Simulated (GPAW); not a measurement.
# A resonance of the Ni K edge of MgNi3C (Pm-3m) against bond length

The cell was scaled uniformly, with the atoms at fixed fractional places, and the Ni K spectrum of atom 1 (2 C at 1.90 Å (linear, site symmetry 4/mmm) at V × 1) was computed each time (GPAW, LDA, excited-electron core hole (neutral cell), 10-atom cell with 5.4 Å between holes, 5×5×5 k points, dipole transitions, Gaussian full width 1.44 eV up to 4 eV, rising linearly to 3.5 eV at 25 eV). One of the maxima over 12 eV that can be followed through the series is drawn at random; its energy counts from each run's own zero, the lowest empty level, and is refined by a parabola through three grid points.

| volume | nearest distance R (Å) | maximum (eV) |
| --- | --- | --- |
| V × 0.91 | 1.846 | 17.81 |
| V × 1 | 1.904 | 16.72 |
| V × 1.03 | 1.923 | 16.40 |
| V × 1.06 | 1.942 | ? |

Question: A scattering resonance should follow E = a + b/R². Fit this to the given rows and predict the maximum at V × 1.06.

With x = 1/R²: 0.29345, 0.27585 and 0.27042 Å⁻², mean 0.27991; the mean of E is 16.977 eV. Σ(x − x̄)(E − Ē) = 0.0178 and Σ(x − x̄)² = 0.0002899, so b = 61.4 eV Å² and a = 16.977 − 61.4 × 0.27991 = -0.21 eV. The line passes the given rows within 0.01 eV. At R = 1.942 Å, x = 0.26516 and E = 16.07 eV. The run gives 16.09 eV: the extrapolation misses by -0.02 eV, against a total move of 1.72 eV over the series. The offset a shouldn't be read as the rule's energy origin: the zero itself moves with volume. Over so small a range of R any smooth trend fits this form. The hole lies in one spin channel, while the script sums the empty states of both and takes the lower zero; where the two channels are split, this blurs and shifts the curve. Quadrupole 1s→3d transitions, which feed the pre-edge, are not in the dipole spectrum.

Measured cost of this study's runs, whether or not they are used above (GPAW, LDA, spin-polarised, MgNi3C, cutoff 430 eV), all on 2 MPI ranks of Arm Neoverse V2, shared host:

| run | atoms | k-mesh | spectrum's k-mesh | empty bands | core hole | wall time |
| --- | --- | --- | --- | --- | --- | --- |
| SCF | 5 | 7×7×7 | – | – | – | 35 s |
| core-level spectrum | 10 | 4×4×4 | 5×5×5 | 99 | XCH | 6.5 min |
| core-level spectrum | 10 | 5×5×5 | 5×5×5 | 93 | XCH | 5.7 min |
| core-level spectrum | 10 | 4×4×4 | 5×5×5 | 101 | XCH | 6.9 min |
| core-level spectrum | 10 | 4×4×4 | 5×5×5 | 103 | XCH | 6.7 min |

[Hosts, paths, dates, database ids (printed as entryN), source tags and the programs' standing remarks are cut or masked in the printed files.]

[Lists of maxima count a maximum above −3 eV only where it reaches 4 % of the highest in the window and stands out from its surroundings by 2 % of it (1.5 % where it reaches 55 %); shoulders and weaker maxima are passed over, and of the rest the first, up to two pre-edge ones and the few strongest are named.]
